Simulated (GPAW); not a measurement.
**How MoP absorbs and reflects light**

Aim: the dielectric function of MoP, and the optical constants that follow from it.

Calculated with GPAW 26.7.0; DFT, PBE, plane-wave PAW (GPAW data sets), scalar-relativistic, RPA, optical limit.

**1. Set-up**

The structure is hexagonal, space group P-6m2 (No. 187). Conventional cell: a = 3.223 Å, b = 3.223 Å, c = 3.191 Å, α = 90.00°, β = 90.00°, γ = 120.00°. Nearest to Mo lie 6 P at 2.45 Å. Nearest to P lie 6 Mo at 2.45 Å. Farther neighbours are not listed.

Coordinates:

```xyz
2
Lattice="3.2230 0.0000 0.0000 -1.6115 2.7912 0.0000 0.0000 0.0000 3.1910" Properties=species:S:1:pos:R:3 pbc="T T T"
Mo    0.0000    0.0000    0.0000
P     0.0000    1.8608    1.5955
```

**2. Bands for the response**

At the fixed density, many empty bands are solved on the mesh of the response, since the spectrum sums over them.

This step: DFT, PBE, plane-wave PAW (GPAW data sets), scalar-relativistic, bands at fixed density (GPAW 26.7.0).

Input file nscf.py:

```python
from ase.dft.bandgap import bandgap
from gpaw import GPAW, FermiDirac

calc = GPAW('gs.gpw').fixed_density(kpts={'size': (12, 12, 11), 'gamma': True}, nbands=32, convergence={'bands': 26},
                                    occupations=FermiDirac(0.05), txt='nscf.txt')
print('gap (eV)', bandgap(calc, output=None)[0])
print('direct gap (eV)', bandgap(calc, direct=True, output=None)[0])
print('top band over the Fermi level (eV)', min(calc.get_eigenvalues(kpt=k)[25] for k in range(len(calc.get_ibz_k_points()))) - calc.get_fermi_level())
calc.write('full.gpw', mode='all')
```

Command:

```bash
OMP_NUM_THREADS=1 python nscf.py
```

Numbers of over 12 decimals in the logs are rounded to 6 here.

Log:

```text
Diagonalizing LCAO Hamiltonian
Converting LCAO to pw mode
convergence criteria:
- Maximum integral of absolute [eigenst]ate change: 4e-08 eV^2 / valence electron
maximum number of iterations: 150

SCF iterations
|iter     |      energy | eigst |  dens |
|iter:   1||             | +2.92 |       |
|iter:   2||             | +0.78 |       |
|iter:   3||             | -1.00 |       |
|iter:   4||             | -2.77 |       |
|iter:   5||             | -4.38 |       |
|iter:   6||             | -6.03 |       |
|iter:   7||             | -7.33 |       |
|iter:   8||             | -8.16c|       |
SCF steps: 8
  __  _  _
 | _ |_)|_||  |
 |__||  | ||/\| - 26.7.0

Versions:
  Python: 3.12.14
  ASE:    3.29.0
  Numpy:  2.5.5
  Scipy:  1.18.1
  Libxc:  7.0.0

Input parameters:
  mode=PW(ecut=500.0),
  convergence={'bands': 26},
  gpts=array([18, 18, 18]),
  kpts=MonkhorstPack(size=(12, 12, 11), gamma=True),
  maxiter=150,
  nbands=32,
  occupations=Occupations(name='fermi-dirac', width=0.05, fixmagmom=False),
  parallel={},
  xc=XC(name='PBE')

--- standard output ---
gap (eV) 0.0
direct gap (eV) 0.0
top band over the Fermi level (eV) 25.262829
```

The job ended after 46 s (1 thread of Arm Neoverse V1, shared host; peak memory 0.2 GiB).

**3. Dielectric function, RPA**

Transitions between filled and empty bands, summed over the zone, give the optical response, so mesh, band count and broadening shape it.

The induced potential is part of this response.

This step: DFT, PBE, plane-wave PAW (GPAW data sets), scalar-relativistic, RPA, optical limit (GPAW 26.7.0).

Input file df.py:

```python
from gpaw.response.df import DielectricFunction

df = DielectricFunction('full.gpw', frequencies={'type': 'nonlinear', 'domega0': 0.03, 'omega2': 8},
                        ecut=50,
                        eta=0.15,
                        nbands=26,
                        rate=0.05,
                        txt='df.txt')
for direction in ['x', 'z']:
    df.get_dielectric_function(xc='RPA', direction=direction, filename=f'df_{direction}.csv')
```

Command:

```bash
OMP_NUM_THREADS=1 python df.py
```

Log:

```text
Using integrator: PointIntegrator
NonLinearFrequencyDescriptor(from 0.000 to 92.916 eV, 534 points)
Nonperiodic BCs:  [False False False]
Using integrator: PointIntegrator
NonLinearFrequencyDescriptor(from 0.000 to 92.916 eV, 534 points)
Nonperiodic BCs:  [False False False]
Using integrator: PointIntegrator

Calculating chi0 body with:
    Ground state adapter containing:
    Number of spins: 1
    Number of kpoints: 1584
    Number of irreducible kpoints: 114
    Number of completely occupied states: 9
    Number of partially occupied states: 11

    Linear response parametrization:
    q_c: [0.0, 0.0, 0.0]
    Number of frequency points: 534
    Planewave cutoff: 50.0
    Number of bands: 26
    Number of planewaves: 21
    Broadening (eta): 0.15

Integrating chi0 body.

Symmetries of q_c:
    Direct symmetries (Uq -> q): 12
    Indirect symmetries (TUq -> q): 12
In total 24 allowed symmetries.

114 groups of equivalent kpoints. 92.803030% reduction.

Integral kind: spectral function

Calculating chi0 optical extensions with:
    Ground state adapter containing:
    Number of spins: 1
    Number of kpoints: 1584
    Number of irreducible kpoints: 114
    Number of completely occupied states: 9
    Number of partially occupied states: 11

    Linear response parametrization:
    Number of frequency points: 534
    Planewave cutoff: 50.0
    Number of bands: 26
    Number of planewaves: 21
    Broadening (eta): 0.15
Integrating chi0 head and wings.

Symmetries of q_c:
    Direct symmetries (Uq -> q): 12
    Indirect symmetries (TUq -> q): 12
In total 24 allowed symmetries.

114 groups of equivalent kpoints. 92.803030% reduction.

Integral kind: spectral function wings

Calculating drude chi0 with:
    Number of frequency points:534
    Plasma frequency decay rate: 0.05 eV

    Ground state adapter containing:
    Number of spins: 1
    Number of kpoints: 1584
    Number of irreducible kpoints: 114
    Number of completely occupied states: 9
    Number of partially occupied states: 11

Symmetries of q_c:
    Direct symmetries (Uq -> q): 12
    Indirect symmetries (TUq -> q): 12
In total 24 allowed symmetries.

114 groups of equivalent kpoints. 92.803030% reduction.

Integral kind: intraband
Plasma frequency:
[[5.29+0.j 0.  +0.j 0.  +0.j]
 [0.  +0.j 5.29+0.j 0.  +0.j]
 [0.  +0.j 0.  +0.j 6.56+0.j]]
```

It took 11 s on 1 thread; peak memory 0.23 GiB.

The Im ε has structure finer than the step of the table below, so its rows give means over 0.5 eV, whole bins alone (the curve runs from 0.305 to 14.0 eV). Peaks (eV: height): E ∥ x 0.91: 18.6, 2.51: 16.8, 6.39: 15.4; E ∥ z 1.88: 19.1, 2.94: 16.1, 5.32: 24.8.

Sum at mesh points, not converged in k. Table of Im ε by photon energy; means over each step:

```
photon energy (eV)  E ∥ x  E ∥ z
               1.0   16.2   7.51
               1.5   9.41   10.1
               2.0   14.0   15.9
               2.5   15.9   12.3
               3.0   14.3   15.2
               3.5   9.36   13.4
               4.0   7.97   10.4
               4.5   9.03   15.2
               5.0   12.7   22.9
               5.5   12.7   21.6
               6.0   14.7   13.9
               6.5   13.6   11.2
               7.0   11.3   8.75
               7.5   8.07   6.76
               8.0   5.34   6.79
               8.5   4.17   7.04
               9.0   4.38   6.41
               9.5   4.67   5.34
              10.0   5.38   4.40
              10.5   4.22   3.53
              11.0   4.17   2.90
              11.5   4.05   3.00
              12.0   3.59   2.18
              12.5   2.76   1.85
              13.0   2.34   2.21
              13.5   2.08   1.48
```

Values under 1 per cm are given as 1; sum at mesh points, not converged in k. Table of absorption coefficient by photon energy:

```
photon energy (eV)  E ∥ x (1/cm)  E ∥ z (1/cm)
             0.492         4.7e5         6.2e5
             1.010         3.9e5         4.7e5
             1.486         2.4e5         2.3e5
             1.985         4.0e5         5.3e5
             2.508         6.1e5         4.5e5
             3.018         8.0e5         7.0e5
             3.510         6.6e5         8.0e5
             3.980         5.9e5         6.6e5
             4.516         6.4e5         8.4e5
             4.981         1.1e6         1.5e6
             5.515         1.2e6         2.1e6
             6.021         1.5e6         1.9e6
             6.494         2.0e6         2.2e6
             6.985         1.9e6         1.9e6
             7.496         2.1e6         1.9e6
             8.026         1.9e6         1.7e6
             8.516         1.7e6         2.0e6
             9.023         1.6e6         2.2e6
             9.483         1.6e6         2.3e6
            10.026         2.0e6         2.3e6
            10.519         2.0e6         2.3e6
            11.029         2.0e6         2.1e6
            11.479         2.2e6         2.3e6
            12.023         2.4e6         2.3e6
            12.504         2.3e6         2.1e6
            13.000         2.2e6         2.3e6
            13.512         2.4e6         2.4e6
```

The reflectivity at normal incidence has structure finer than the step of the table below, so its rows give means over 0.5 eV, whole bins alone (the curve runs from 0.305 to 14.0 eV). Peaks (eV: height): E ∥ x 3.06: 48.0, 6.55: 54.2, 7.55: 58.1, 10.31: 45.8, 12.59: 54.2; E ∥ z 1.91: 49.1, 2.98: 45.1, 5.66: 62.0, 6.55: 62.0, 10.66: 61.6, 12.18: 62.0, 13.60: 68.5.

Sum at mesh points, not converged in k. The reflectivity at normal incidence by photon energy; means over each step:

```
photon energy (eV)  E ∥ x (%)  E ∥ z (%)
               1.0       64.7       83.9
               1.5       37.7       38.0
               2.0       42.3       45.7
               2.5       45.3       39.9
               3.0       45.5       44.1
               3.5       37.2       42.2
               4.0       32.1       37.1
               4.5       34.3       43.8
               5.0       40.9       52.5
               5.5       41.5       59.6
               6.0       46.2       57.1
               6.5       52.0       59.8
               7.0       51.7       55.0
               7.5       57.7       54.4
               8.0       54.8       46.5
               8.5       47.1       49.9
               9.0       39.4       52.5
               9.5       35.6       55.3
              10.0       41.7       57.5
              10.5       44.1       59.3
              11.0       41.2       55.6
              11.5       44.0       56.2
              12.0       49.4       60.9
              12.5       52.9       56.9
              13.0       51.5       53.2
              13.5       55.5       65.4
```

The Im ε, E ∥ x has structure finer than the step of the table below, so its rows give means over 0.5 eV, whole bins alone (the curve runs from 0.305 to 14.0 eV). Peaks (eV: height): without local fields 0.91: 18.7, 2.51: 17.1, 6.39: 15.4, 9.82: 6.4; with local fields 0.91: 18.6, 2.51: 16.8, 6.39: 15.4.

Sum at mesh points, not converged in k. Im ε, E ∥ x against photon energy; means over each step:

```
photon energy (eV)  without local fields  with local fields
               1.0                  16.2               16.2
               1.5                  9.46               9.41
               2.0                  14.1               14.0
               2.5                  16.2               15.9
               3.0                  14.2               14.3
               3.5                  8.94               9.36
               4.0                  7.92               7.97
               4.5                  9.19               9.03
               5.0                  12.7               12.7
               5.5                  12.9               12.7
               6.0                  14.7               14.7
               6.5                  13.5               13.6
               7.0                  11.3               11.3
               7.5                  8.06               8.07
               8.0                  5.35               5.34
               8.5                  4.31               4.17
               9.0                  4.68               4.38
               9.5                  5.16               4.67
              10.0                  5.98               5.38
              10.5                  4.73               4.22
              11.0                  4.82               4.17
              11.5                  4.56               4.05
              12.0                  3.85               3.59
              12.5                  2.96               2.76
              13.0                  2.50               2.34
              13.5                  2.07               2.08
```

The loss function −Im 1/ε at q → 0 has structure finer than the step of the table below, so its rows give means over 0.5 eV, whole bins alone (the curve runs from 0.305 to 14.0 eV). Peaks (eV: height): E ∥ x 1.35: 0.124, 3.76: 0.107, 9.48: 0.215, 10.74: 0.206, 13.17: 0.219; E ∥ z 1.31: 0.172, 2.21: 0.0769, 7.97: 0.138, 11.10: 0.170, 12.83: 0.237.

Sum at mesh points, not converged in k. Table of loss function −Im 1/ε at q → 0 by energy loss; means over each step:

```
energy loss (eV)   E ∥ x   E ∥ z
             1.0  0.0465  0.0265
             1.5  0.0841  0.0857
             2.0  0.0489  0.0595
             2.5  0.0546  0.0555
             3.0  0.0678  0.0542
             3.5   0.101  0.0650
             4.0  0.0923  0.0637
             4.5  0.0691  0.0404
             5.0  0.0649  0.0401
             5.5  0.0701  0.0435
             6.0  0.0661  0.0624
             6.5  0.0708  0.0658
             7.0  0.0803  0.0871
             7.5  0.0843   0.103
             8.0   0.116   0.127
             8.5   0.171   0.114
             9.0   0.201   0.112
             9.5   0.205   0.114
            10.0   0.165   0.117
            10.5   0.184   0.123
            11.0   0.199   0.159
            11.5   0.189   0.152
            12.0   0.174   0.150
            12.5   0.181   0.198
            13.0   0.211   0.205
            13.5   0.195   0.152
```

From ε follow the optical constants at some laser and lamp lines:

```
wavelength (nm)   n x    k x  R (%) x   1/α x   n z    k z  R (%) z   1/α z
           1550  1.91  4.531     73.6   27 nm  0.76  6.745     93.7   18 nm
           1064  2.03  3.302     59.6   26 nm  0.89  3.136     73.4   27 nm
            800  3.05  1.614     35.8   39 nm  3.36  1.659     38.2   38 nm
            633  3.71  1.913     42.6   26 nm  3.29  2.689     48.7   19 nm
            532  3.57  2.233     44.8   19 nm  3.13  1.679     37.0   25 nm
            308  2.73  1.477     32.2   17 nm  3.16  1.589     36.2   15 nm
            193  2.55  2.980     52.5  5.2 nm  1.91  3.298     60.5  4.7 nm
```

A polished face would reflect 43 % of daylight and look light grey (CIE x = 0.316, y = 0.323 under D65).

**4. Results**

At this level (PBE, RPA) MoP is a metal. The mesh is too coarse to trust the carriers' weight, the reflectivity or the colour to better than tens of per cent. A polished face would reflect 43 % of daylight and look light grey (CIE x = 0.316, y = 0.323 under D65). The carriers' damping of 0.05 eV is typed, not computed; it shapes the response at the lowest energies. In this version of GPAW the matrix elements of the optical limit are incomplete, which can lower ε − 1 by up to a tenth where first-row anions or d states rule, and shift it by more in d metals. GPAW's carrier term has the form −ωp²/(ω + i·rate)², which damps like twice the rate and fails at low energy, so the curves leave the lowest energies out. The sum runs over mesh points 0.19 Å⁻¹ apart with no interpolation, so peaks are partly noise of the mesh, and the Drude plasma energy, a sum over the Fermi surface, isn't converged.

[Machine, clock and banner lines and Python warnings are left out of the logs.]

[Logs are printed without paths, hosts, clocks, repeated set-up lines and the standing remarks that a program may print on its own settings, such as how far it seeks lower states.]

[Hosts, paths, dates, database ids (printed as entryN), source tags and the programs' standing remarks are cut or masked in the printed files.]
